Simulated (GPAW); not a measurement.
**NaCoO2: which magnetic order is lowest**

Aim: find out whether NaCoO2 carries moments, and which collinear order costs least.

Main program and level: GPAW 26.7.0; PBE with U = 3.5 eV on Co d; plane waves with GPAW's PAW setups, scalar-relativistic.

Most raw output is cut from this account.

**1. Set-up**

Symmetry: R-3m, No. 166, trigonal system. The conventional cell has a = 2.881 Å, b = 2.881 Å, c = 15.440 Å, α = 90.00°, β = 90.00°, γ = 120.00°. Na has 6 O at 2.30 Å nearest. Nearest to Co lie 6 O at 1.93 Å. O has 3 Co at 1.93 Å and 3 Na at 2.30 Å nearest. Farther neighbours and most contacts between anions are not listed.

Structure file:

```cif
data_structure
_symmetry_space_group_name_H-M 'R-3m:H'
_symmetry_Int_Tables_number 166
_cell_length_a 2.8814
_cell_length_b 2.8814
_cell_length_c 15.4400
_cell_angle_alpha 90.000
_cell_angle_beta 90.000
_cell_angle_gamma 120.000
_cell_volume 111.01
loop_
_atom_site_label
_atom_site_type_symbol
_atom_site_symmetry_multiplicity
_atom_site_Wyckoff_symbol
_atom_site_fract_x
_atom_site_fract_y
_atom_site_fract_z
_atom_site_occupancy
Na1 Na 3 a 0.00000 0.00000 0.00000 1
Co1 Co 3 b 0.33333 0.66667 0.16667 1
O1 O 6 c 0.00000 0.00000 0.23059 1
```

The cell comes from a database of computed structures and need not be the stable phase.

**2. Order 1, typed as ferro +**

Parallel moments need no larger cell; this start tests for a ferromagnetic state only. A Hubbard term is added for the open shell, at a value in common use.

Input file order1.py:

```python
import json
import numpy as np
from ase import Atoms
from ase.parallel import paropen, parprint
from gpaw import GPAW

atoms = Atoms(['Na', 'Co', 'O', 'O'],
    cell=[[1.44068458, 0.83177963, 5.14665514],
         [-1.44068458, 0.83177963, 5.14665514],
         [0.0, -1.66355926, 5.14665514]],
    scaled_positions=[[0.0, 0.0, 0.0],
         [0.5, 0.5, 0.5],
         [0.23059294, 0.23059294, 0.23059294],
         [0.76940706, 0.76940706, 0.76940706]],
    pbc=True,
    magmoms=[0.0, 3.0, 0.0, 0.0])
atoms.calc = GPAW(mode={'name': 'pw', 'ecut': 700},
    xc='PBE',
    kpts={'size': (10, 10, 10), 'gamma': True},
    occupations={'name': 'fermi-dirac', 'width': 0.05},
    convergence={'density': 1e-05, 'energy': 1e-05},
    maxiter=200,
    setups={'Co': ':d,3.5'},
    symmetry={'tolerance': 1e-4},
    txt='order1.txt')
e = atoms.get_potential_energy(force_consistent=True)
res = {'free_energy': e, 'energy_sigma0': atoms.get_potential_energy(), 'fermi_energy': atoms.calc.get_fermi_level()}
res['moments'] = atoms.get_magnetic_moments().tolist()
res['total'] = atoms.get_magnetic_moment()
parprint('site moments (muB):', np.round(res['moments'], 3))
parprint(f"total moment: {res['total']:.3f} muB")
parprint(f'free energy: {e:.6f} eV')
atoms.calc.write('order1.gpw')
with paropen('results.json', 'w') as f:
    json.dump(res, f)
```

Launch:

```
> OMP_NUM_THREADS=1 mpirun -n 4 gpaw python order1.py > order1.log
```

Elapsed: 2.4 min, on 4 MPI ranks of Arm Neoverse V2, shared host; peak memory 1.3 GiB.

The program warns that the cell vectors are strongly skewed. A reduced cell would be the safer input.

Spin moment in the augmentation sphere by atom:

| atom | spin moment in the augmentation sphere (μB) |
| --- | --- |
| Na1 | 0.02 |
| Co2 | 3.13 |
| O3 | 0.26 |
| O4 | 0.26 |

Read from the output:

- magnetization: 4.000 μB
- final state: ferromagnetic

After 16 cycles the largest moment stands at 3.13 μB.

**3. Run 2 (antiferro q=(0,1/2,1/2) +-)**

Reversing part of the moments tests the sign of the couplings between them.

The cell is doubled to 8 atoms to hold this order. Its mesh is chosen so that both cells sample the same points.

Input file order2.py:

```python
import json
import numpy as np
from ase import Atoms
from ase.parallel import paropen, parprint
from gpaw import GPAW

atoms = Atoms(['Na', 'Na', 'Co', 'Co', 'O', 'O', 'O', 'O'],
    cell=[[1.44068458, 0.83177963, 5.14665514],
         [-2.88136916, 1.66355926, 10.29331028],
         [-1.44068458, -0.83177963, 10.29331028]],
    scaled_positions=[[0.0, 0.0, 0.0],
         [0.0, 0.5, 0.0],
         [0.5, 0.0, 0.5],
         [0.5, 0.5, 0.5],
         [0.23059294, 0.0, 0.23059294],
         [0.23059294, 0.5, 0.23059294],
         [0.76940706, 0.0, 0.76940706],
         [0.76940706, 0.5, 0.76940706]],
    pbc=True,
    magmoms=[0.0, 0.0, 3.0, -3.0, 0.0, 0.0, 0.0, 0.0])
atoms.calc = GPAW(mode={'name': 'pw', 'ecut': 700},
    xc='PBE',
    kpts={'size': (10, 5, 10), 'gamma': True},
    occupations={'name': 'fermi-dirac', 'width': 0.05},
    convergence={'density': 1e-05, 'energy': 1e-05},
    maxiter=200,
    setups={'Co': ':d,3.5'},
    symmetry={'tolerance': 1e-4},
    txt='order2.txt')
e = atoms.get_potential_energy(force_consistent=True)
res = {'free_energy': e, 'energy_sigma0': atoms.get_potential_energy(), 'fermi_energy': atoms.calc.get_fermi_level()}
res['moments'] = atoms.get_magnetic_moments().tolist()
res['total'] = atoms.get_magnetic_moment()
parprint('site moments (muB):', np.round(res['moments'], 3))
parprint(f"total moment: {res['total']:.3f} muB")
parprint(f'free energy: {e:.6f} eV')
atoms.calc.write('order2.gpw')
with paropen('results.json', 'w') as f:
    json.dump(res, f)
```

Launch:

```
> OMP_NUM_THREADS=1 mpirun -n 4 gpaw python order2.py > order2.log
```

Elapsed: 13 min, on 4 MPI ranks; peak memory 3.7 GiB.

The run was cut off at its time limit.

The skewed cell forces a large grid; a reduced cell would run far faster.

**4. Run 3 (antiferro q=(1/2,1/2,1/2) +-)**

An opposed order shows whether the pairs that it reverses prefer unlike signs.

The cell is doubled to 8 atoms to hold this order. Its mesh is chosen so that both cells sample the same points.

Input file order3.py:

```python
import json
import numpy as np
from ase import Atoms
from ase.parallel import paropen, parprint
from gpaw import GPAW

atoms = Atoms(['Na', 'Na', 'Co', 'Co', 'O', 'O', 'O', 'O'],
    cell=[[2.88136916, 1.66355926, 10.29331028],
         [0.0, 1.66355926, 10.29331028],
         [1.44068458, -0.83177963, 10.29331028]],
    scaled_positions=[[0.0, 0.0, 0.0],
         [0.5, 0.0, 0.0],
         [0.75, 0.5, 0.5],
         [0.25, 0.5, 0.5],
         [0.88470353, 0.23059294, 0.23059294],
         [0.38470353, 0.23059294, 0.23059294],
         [0.61529647, 0.76940706, 0.76940706],
         [0.11529647, 0.76940706, 0.76940706]],
    pbc=True,
    magmoms=[0.0, 0.0, 3.0, -3.0, 0.0, 0.0, 0.0, 0.0])
atoms.calc = GPAW(mode={'name': 'pw', 'ecut': 700},
    xc='PBE',
    kpts={'size': (5, 10, 10), 'gamma': True},
    occupations={'name': 'fermi-dirac', 'width': 0.05},
    convergence={'density': 1e-05, 'energy': 1e-05},
    maxiter=200,
    setups={'Co': ':d,3.5'},
    symmetry={'tolerance': 1e-4},
    txt='order3.txt')
e = atoms.get_potential_energy(force_consistent=True)
res = {'free_energy': e, 'energy_sigma0': atoms.get_potential_energy(), 'fermi_energy': atoms.calc.get_fermi_level()}
res['moments'] = atoms.get_magnetic_moments().tolist()
res['total'] = atoms.get_magnetic_moment()
parprint('site moments (muB):', np.round(res['moments'], 3))
parprint(f"total moment: {res['total']:.3f} muB")
parprint(f'free energy: {e:.6f} eV')
atoms.calc.write('order3.gpw')
with paropen('results.json', 'w') as f:
    json.dump(res, f)
```

Launch:

```
> OMP_NUM_THREADS=1 mpirun -n 4 gpaw python order3.py > order3.log
```

Wall time 13 min (4 MPI ranks); peak memory 5.2 GiB.

The run was cut off at its time limit.

The skewed cell forces a large grid; a reduced cell would run far faster.

**5. Order 4, typed as antiferro q=(0,0,1/2) +-**

This order needs a doubled cell of 8 atoms. Its mesh is chosen so that both cells sample the same points.

Input file order4.py:

```python
import json
import numpy as np
from ase import Atoms
from ase.parallel import paropen, parprint
from gpaw import GPAW

atoms = Atoms(['Na', 'Na', 'Co', 'Co', 'O', 'O', 'O', 'O'],
    cell=[[1.44068458, 0.83177963, 5.14665514],
         [-1.44068458, 0.83177963, 5.14665514],
         [0.0, -3.32711853, 10.29331028]],
    scaled_positions=[[0.0, 0.0, 0.0],
         [0.0, 0.0, 0.5],
         [0.5, 0.5, 0.25],
         [0.5, 0.5, 0.75],
         [0.23059294, 0.23059294, 0.11529647],
         [0.23059294, 0.23059294, 0.61529647],
         [0.76940706, 0.76940706, 0.38470353],
         [0.76940706, 0.76940706, 0.88470353]],
    pbc=True,
    magmoms=[0.0, 0.0, 3.0, -3.0, 0.0, 0.0, 0.0, 0.0])
atoms.calc = GPAW(mode={'name': 'pw', 'ecut': 700},
    xc='PBE',
    kpts={'size': (10, 10, 5), 'gamma': True},
    occupations={'name': 'fermi-dirac', 'width': 0.05},
    convergence={'density': 1e-05, 'energy': 1e-05},
    maxiter=200,
    setups={'Co': ':d,3.5'},
    symmetry={'tolerance': 1e-4},
    txt='order4.txt')
e = atoms.get_potential_energy(force_consistent=True)
res = {'free_energy': e, 'energy_sigma0': atoms.get_potential_energy(), 'fermi_energy': atoms.calc.get_fermi_level()}
res['moments'] = atoms.get_magnetic_moments().tolist()
res['total'] = atoms.get_magnetic_moment()
parprint('site moments (muB):', np.round(res['moments'], 3))
parprint(f"total moment: {res['total']:.3f} muB")
parprint(f'free energy: {e:.6f} eV')
atoms.calc.write('order4.gpw')
with paropen('results.json', 'w') as f:
    json.dump(res, f)
```

Launch:

```
> OMP_NUM_THREADS=1 mpirun -n 4 gpaw python order4.py > order4.log
```

The job ended after 14 min (4 MPI ranks; peak memory 2.3 GiB).

The run was cut off at its time limit.

The skewed cell forces a large grid; a reduced cell would run far faster.

**6. Start 5: no spin polarisation**

A run without seeds gives the energy of the state without moments.

Input file nospin.py:

```python
import json
import numpy as np
from ase import Atoms
from ase.parallel import paropen, parprint
from gpaw import GPAW

atoms = Atoms(['Na', 'Co', 'O', 'O'],
    cell=[[1.44068458, 0.83177963, 5.14665514],
         [-1.44068458, 0.83177963, 5.14665514],
         [0.0, -1.66355926, 5.14665514]],
    scaled_positions=[[0.0, 0.0, 0.0],
         [0.5, 0.5, 0.5],
         [0.23059294, 0.23059294, 0.23059294],
         [0.76940706, 0.76940706, 0.76940706]],
    pbc=True)
atoms.calc = GPAW(mode={'name': 'pw', 'ecut': 700},
    xc='PBE',
    kpts={'size': (10, 10, 10), 'gamma': True},
    occupations={'name': 'fermi-dirac', 'width': 0.05},
    convergence={'density': 1e-05, 'energy': 1e-05},
    maxiter=200,
    setups={'Co': ':d,3.5'},
    symmetry={'tolerance': 1e-4},
    txt='nospin.txt')
e = atoms.get_potential_energy(force_consistent=True)
res = {'free_energy': e, 'energy_sigma0': atoms.get_potential_energy(), 'fermi_energy': atoms.calc.get_fermi_level()}
parprint(f'free energy: {e:.6f} eV')
atoms.calc.write('nospin.gpw')
with paropen('results.json', 'w') as f:
    json.dump(res, f)
```

Launch:

```
> OMP_NUM_THREADS=1 mpirun -n 4 gpaw python nospin.py > nospin.log
```

Elapsed: 47 s, on 4 MPI ranks; peak memory 1 GiB; 3.1 min of CPU time.

This step gave:

```yaml
final_state: non-magnetic (no spin polarisation)
```

It lies 884 meV a seeded atom under the first start.

**7. The states side by side**

These are free energies at a smearing of 0.05 eV, so its entropy term is in the differences. They are divided by the number of seeded atoms, so that cells of unlike size compare. Wavevectors q in the names are fractions of the reciprocal vectors of the first run's cell.

Orders:

```csv
start,final state,typed order kept,energy over the lowest (meV a seeded atom),largest site moment (μB),net moment (μB a primitive cell),mesh matched,CPU time (s)
ferro +,ferromagnetic,yes,883.7,3.132,4,yes,576.5
no spin polarisation,non-magnetic,-,0,0,0,yes,188.5
```

**8. Outcome**

| Item | Value |
| --- | --- |
| lower run | without moments |
| largest site moment | 0 μB |
| next state | ferromagnetic, 884 meV a seeded atom higher |

**Reading.** No opposed order could be compared. The parallel start holds moments up to 3.13 μB. The next state costs 884 meV a seeded atom. 3 starts gave no converged result and are missing from the ranking; a lower order may hide there. No antiferromagnetic order was obtained, so the session says nothing on how the moments order.

[Logs and program files are shortened in this print: banners, set-up blocks, solver, clock and traceback lines can be left out without a mark of their own.]

[Logs are printed without paths, hosts, clocks, repeated set-up lines and the standing remarks that a program may print on its own settings, such as how far it seeks lower states.]

[Hosts, paths, dates, database ids (printed as entryN), source tags and the programs' standing remarks are cut or masked in the printed files.]

[Where a cell is said to come from a database of computed structures, the database is the Materials Project.]
